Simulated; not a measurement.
# AlNi (Pm-3m) under biaxial strain in the (001) plane, part 2 of 2

Wanted: the shifts of the zone-centre modes of AlNi (Pm-3m) with strain.

DFT LDA, scalar-relativistic, plane waves, PAW; PAW set soft_1.

So far, highest optical mode at the zone centre (no LO-TO term) (cm⁻¹): step 5 (zone-centre response at rest) 307.

The database entry behind the starting cell differs from later determinations by our own check (about 0.2 % short), so it need not match the best structure at ambient conditions.

## Step 7: Zone-centre modes of the member: biaxial strain of +4 % in the (001) plane

The zone-centre modes follow for biaxial strain of +4 % in the (001) plane.

The input, input.yaml:

```yaml
crystal:
  lattice:
    - [2.9451932857, 0.0, 0.0]
    - [0.0, 2.9451932857, 0.0]
    - [0.0, 0.0, 2.7100617068]
  atoms:
    - { symbol: Al, position: [0.0, 0.0, 0.0] }
    - { symbol: Ni, position: [0.5, 0.5, 0.5] }
kpoints:
  mp_grid: { grid: [16, 16, 16] }
hamiltonian:
  xc: lda
  pseudopotentials: { kind: paw, paw: { folder: soft_1 }, xc_functional: pbe }
scf:
  occupations: { method: methfessel_paxton, width: 0.2 }
output:
  eigenvalues: true
phonons:
  method: dfpt
```

The run is started by

```
dft run input.yaml --threads 4 --pin off --max-ram 10240MiB --backend cpu --events-out ev --progress --plain --runs-dir out
```

Numbers of over 12 decimals in the logs are rounded to 6 here.

Output:

```text
zone centre: on kpoints.mp_grid the ground state, and the responses unless they are solved on pairs of k-points, stand on 729 of the mesh's 4096 k-points, reduced under 8 symmetry operations, with k and −k counted as one. Each operation leaves every solved displacement unchanged or reverses it
[...]
Crystal: 2 atoms, lattice volume = 23.508 Å³
Basis set: ecut = 420 eV, 461 PW (Γ), exchange–correlation on 40×40×40 points (8 copies of the dense FFT grid, shifted against one another)
Bands: 15, of which v1, the nominal top of the filled ones, is band 11 counted from 1 (10 counted from 0)
Symmetry: 16 space group operations
k-points: 729 of 4096 (irreducible under 8 space group operations)
[...]
SCF iter   1: F=—  HF=-6288.034573 eV  |F-HF|=—  |Δ(HF+E_count)|=         —  Δρ=7.94e-2  dr2=1.55e0  ethr=3.10e-3  ⟨swp⟩=4.1  Hψ=48597  notcnv=0
[...]
SCF iter   9: F=-6287.627393 eV  HF=-6287.627393 eV  |F-HF|=0.00e0  |Δ(HF+E_count)|=  3.94e-10  S|Δr|=    0.00e0  Δρ=1.67e-7  dr2=3.91e-12  ethr=1.00e-12  ⟨swp⟩=5.4  Hψ=56713  notcnv=0
SCF 1 converged in 9 iterations: F = -6287.627393 eV  dr2 = 3.91e-12
[...]
SCF converged after 9 iterations
[...]
Free energy (F): -6287.627393 eV
[...]
Internal energy: -6287.627843 eV  (E = F + TS)
E sigma→0 (E₀):  -6287.627506 eV
Entropy (-TS):   0.000449 eV (0.225 meV/atom)
Fermi energy:    13.835487 eV
[...]
--- Band table (eV; the first three rows and the last of 729) ---
  k-point 0: bands = [... 7 lower, 12.0751, 12.3408, 12.3408, 18.3738, 18.3738, 21.4662, 21.7261, 22.0371]
  k-point 1: bands = [... 7 lower, 12.0807, 12.2936, 12.2936, 18.4856, 18.4856, 20.1946, 21.7388, 22.9727]
  k-point 2: bands = [... 7 lower, 12.0967, 12.1651, 12.1651, 18.5590, 18.8088, 18.8088, 21.7766, 23.7619]
  k-point 728: bands = [... 7 lower, 12.7203, 12.9011, 15.7891, 15.7891, 15.9367, 17.6024, 17.7989, 18.7072]
[...]
ASR residual: 3.793e-5 → 0.000e0 eV/Å²; symmetrization residual: 1.726e-6 eV/Å²
  ASR residual per site (eV/Å²): 2.03e-5 3.79e-5
  Γ frequencies (cm⁻¹): 0.00 0.00 0.00 282.57 283.65 283.65
[...]
```

The job ended after 21 s (4 threads of Arm Neoverse V2, shared host; peak memory 0.97 GiB).

This step gave:

```
sum-rule residual before enforcement                    : 3.79e-5 eV/Å²
point group                                             : 4/mmm
highest optical mode at the zone centre (no LO-TO term) : 283.6 cm⁻¹
lowest optical zone-centre mode                         : 282.6 cm⁻¹
```

Patterns of degenerate modes are one choice out of their space. The modes at Γ (shares of kinetic energy by element, %):

```tsv
mode	frequency (cm⁻¹)	symmetry	Al %	Ni %
1	0.0	acoustic	31	69
2	0.0	acoustic	31	69
3	0.0	acoustic	31	69
4	282.6	A2u	69	31
5	283.6	Eu	69	31
6	283.6	Eu	69	31
```

The lowest optical mode is real, 283 cm⁻¹, and the highest lies at 283.6 cm⁻¹.

Between step 5 and this run (strain 4 %) the value for the highest optical mode at the zone centre (no LO-TO term) moves from 307 cm⁻¹ to 284 cm⁻¹ (-8 %).

## Step 8: Relaxation of a member: biaxial strain of -4 % in the (001) plane

The cell takes a biaxial strain of -4 % in the (001) plane. The strained lengths are held, while the rest of the cell and the atoms relax.

input.yaml, the sections that differ from step 7:

```yaml
crystal:
  lattice:
    - [2.7186399561, 0.0, 0.0]
    - [0.0, 2.7186399561, 0.0]
    - [0.0, 0.0, 2.9585284789]
  atoms:
    - { symbol: Al, position: [0.0, 0.0, 0.0] }
    - { symbol: Ni, position: [0.5, 0.5, 0.5] }
output:
  forces: true
  stress: true
  eigenvalues: true
relax:
  adjacent_minimum: "off"
  f_tol: 0.001
  max_steps: 60
  cell: { stress_tol: 0.01, fix: [a, b, gamma] }
# kpoints, hamiltonian, scf: as in step 7
# phonons: removed
```

Output:

```text
[...]
Crystal: 2 atoms, lattice volume = 21.866 Å³
Basis set: ecut = 420 eV, 437 PW (Γ)
Bands: 15, of which v1, the nominal top of the filled ones, is band 11 counted from 1 (10 counted from 0)
Symmetry: 16 space group operations
[...]
k-points: 405 of 4096
[...]
k-point 404: bands = [... 7 lower, 13.5343, 13.8475, 16.5882, 16.8460, 16.8460, 19.0676, 19.2120, 19.2120]
--- Relaxed structure (5 steps of the walk, 5 accepted, 2 SCFs on fresh bases) ---
[...]
cell:  # Å, volume = 22.2713 Å³
    - [2.7186399561, 0.0, 0.0]
    - [0.0, 2.7186399561, 0.0]
    - [0.0, 0.0, 3.013295]
  atoms:
    - { symbol: Al, position: [0, 0, 0.0] }
    - { symbol: Ni, position: [0.5, 0.5, 0.5] }
[key lines of the parts left out:]
SCF converged after 4 iterations
Free energy (F): -6287.631965 eV
Fermi energy:    14.777849 eV
P = ⅓ Tr σ = 4.3132 GPa (43.132 kbar)
```

Wall time 11 s (4 threads); peak memory 0.42 GiB.

Step by step:

```tsv
step	energy less that of the first step (eV)	largest force component (eV/Å)	pressure (GPa)	volume (Å³)
1	0.0000	0.0000	8.06	21.87
2	-0.0029	0.0000	6.64	22.01
3	-0.0046	0.0000	4.47	22.25
4	-0.0047	0.0000	4.34	22.27
5*	-0.0048	0.0000	4.35	22.27
6	-0.0048	0.0000	4.31	22.27
7*	-0.0048	0.0000	4.31	22.27
```

Relaxation steps marked * repeat the geometry before them on a plane-wave basis chosen anew for their cell, so energy and pressure can jump there.

Forces are held to the 16 operations that the run works with; a distortion that breaks them can't arise in this run.

```tsv
conventional cell, symmetrised	before	after	change
a (Å)	2.719	2.719	+0.0 %
b (Å)	2.719	2.719	+0.0 %
c (Å)	2.959	3.013	+1.9 %
volume (Å³/atom)	10.93	11.14	+1.9 %
```

The relaxed structure:

```xyz
2
Lattice="2.7186 0.0000 0.0000 0.0000 2.7186 0.0000 0.0000 0.0000 3.0133" Properties=species:S:1:pos:R:3 pbc="T T T"
Al    0.0000    0.0000    0.0000
Ni    1.3593    1.3593    1.5066
```

This step gave:

```yaml
pressure: 4.313 GPa
volume_per_atom: 11.14 Å³
```

The forces vanish by symmetry.

## Step 9: Modes of this member: biaxial strain of -4 % in the (001) plane

The zone-centre modes follow for biaxial strain of -4 % in the (001) plane.

input.yaml, the sections that differ from step 8:

```yaml
crystal:
  lattice:
    - [2.7186399561, 0.0, 0.0]
    - [0.0, 2.7186399561, 0.0]
    - [0.0, 0.0, 3.0132949435]
  atoms:
    - { symbol: Al, position: [0.0, 0.0, 0.0] }
    - { symbol: Ni, position: [0.5, 0.5, 0.5] }
output:
  eigenvalues: true
phonons:
  method: dfpt
# kpoints, hamiltonian, scf: as in step 8
# relax: removed
```

Output:

```text
[...]
Crystal: 2 atoms, lattice volume = 22.271 Å³
Basis set: ecut = 420 eV, 439 PW (Γ), exchange–correlation on 40×40×48 points (8 copies of the dense FFT grid, shifted against one another)
Bands: 15, of which v1, the nominal top of the filled ones, is band 11 counted from 1 (10 counted from 0)
Symmetry: 16 space group operations
k-points: 729 of 4096 (irreducible under 8 space group operations)
[...]
k-point 2: bands = [... 7 lower, 12.9177, 12.9177, 13.2997, 16.5755, 22.1902, 22.1902, 23.5225, 24.2124]
  k-point 728: bands = [... 7 lower, 13.5343, 13.8475, 16.5882, 16.8460, 16.8460, 19.0676, 19.2120, 19.2120]
[...]
ASR residual: 5.357e-5 → 0.000e0 eV/Å²; symmetrization residual: 6.846e-7 eV/Å²
  ASR residual per site (eV/Å²): 2.33e-5 5.36e-5
  Γ frequencies (cm⁻¹): 0.00 0.00 0.00 309.91 309.91 325.65
[...]
[key lines of the parts left out:]
SCF converged after 9 iterations
Free energy (F): -6287.631965 eV
Fermi energy:    14.777848 eV
```

It took 20 s on 4 threads; peak memory 0.95 GiB; 73 s of CPU time.

This step gave:

- sum-rule residual before enforcement: 5.36e-5 eV/Å²
- highest optical mode at the zone centre (no LO-TO term): 325.6 cm⁻¹
- lowest optical zone-centre mode: 309.9 cm⁻¹

Patterns of degenerate modes are one choice out of their space. Modes at Γ, with each element's share of the kinetic energy:

```tsv
mode	frequency (cm⁻¹)	symmetry	Al %	Ni %
1	0.0	acoustic	31	69
2	0.0	acoustic	31	69
3	0.0	acoustic	31	69
4	309.9	Eu	69	31
5	309.9	Eu	69	31
6	325.6	A2u	69	31
```

The lowest optical mode is real, 310 cm⁻¹, and the highest lies at 325.6 cm⁻¹.

Between step 5 and this run (strain -4 %) the value for the highest optical mode at the zone centre (no LO-TO term) moves from 307 cm⁻¹ to 326 cm⁻¹ (+6 %).

## Step 10: The series together

The members are set side by side, also those not shown above.

Stress is positive in compression; energies are extrapolated to zero smearing, and E0 is that at rest; the edges not held and the atoms are relaxed in each cell; all runs use 16×16×16 k points and Methfessel-Paxton smearing of 0.2 eV. State of the crystal along the series:

```tsv
strain (%)	in-plane stress (GPa)	free strain along [001] (%)	E - E0 (meV/atom)
-4	6.469	6.405	21.49
-3	5.466	4.471	12.89
-2	3.897	2.814	6.044
-1	2.122	1.298	1.61
0	0.001143	0	0
1	-2.275	-1.128	1.703
2	-4.236	-2.276	6.447
3	-6.086	-3.38	13.68
4	-8.167	-4.303	23.64
```

Optical modes are counted from below at rest and tracked from member to member by their patterns, and modes that stay within 0.3 cm⁻¹ of each other stand once; labels, where given, are those at rest; the edges not held and the atoms are relaxed in each cell; all runs use 16×16×16 k points and Methfessel-Paxton smearing of 0.2 eV. Optical modes along the series:

```tsv
strain (%)	optical mode 1 T1u, singlet (cm⁻¹)	optical mode 2 T1u, doublet (cm⁻¹)
-4	325.6	309.9
-3	322.2	312.3
-2	317.8	312.3
-1	312.9	310.8
0	307.3	307.3
1	301	302.2
2	295	296.9
3	289	291
4	282.6	283.6
```

Value and slope at zero strain of a cubic (a lower polynomial where under five rows exist) through the rows within 2 % of rest. Slopes at rest:

```tsv
mode	frequency (cm⁻¹)	shift per percent of strain (cm⁻¹)	shift per GPa of compressive stress (cm⁻¹)
optical mode 1 T1u, singlet	307.2	-6.05	2.68
optical mode 2 T1u, doublet	307.2	-4.45	1.97
```

## Step 11: Results

- members: 9
- highest optical mode at the zone centre (no LO-TO term), at rest: 307.3 cm⁻¹
- biaxial modulus in the (001) plane: 225 GPa
- optical mode 1 T1u, singlet, shift per percent: -6.05 cm⁻¹
- optical mode 2 T1u, doublet, shift per percent: -4.45 cm⁻¹

The stress changes by 2.25 GPa for each percent, a biaxial modulus of 225 GPa in the (001) plane. For each percent the free edge responds with -1.19 %. The strain lowers the symmetry: the level at 307.3 cm⁻¹ splits, into 325.6 and 309.9 cm⁻¹ at -4 %. Within 2 % of rest optical mode 2 T1u, doublet bends away from a straight line, so a single slope holds only near rest. The fastest shift in the table of slopes is -6.0 cm⁻¹ for each percent (optical mode 1 T1u, singlet), or 2.7 cm⁻¹ for each GPa of compressive stress. For small strain, the measured shift of a line that Raman or infrared light can see, divided by its slope, estimates the stress, if the state of stress is of this kind. These are harmonic frequencies at zero temperature: anharmonic shifts, linewidths and thermal expansion are left out. With no gap, or one that is small against the smearing, the frequencies hang on the k mesh and the smearing, most of all near Kohn anomalies. The runs are without spin polarisation, although the cell has an odd electron count. The PAW files were made for PBE; the program adapts parts of them to the functional of the run, but their partial waves stay those of PBE, an approximation that was not tested in this session. Only the zone centre was solved, so an instability at another wavevector cannot show here.

[Logs are printed without paths, hosts, clocks, repeated set-up lines and the standing remarks that a program may print on its own settings, such as how far it seeks lower states.]

[Hosts, paths, dates, database ids (printed as entryN), source tags and the programs' standing remarks are cut or masked in the printed files.]
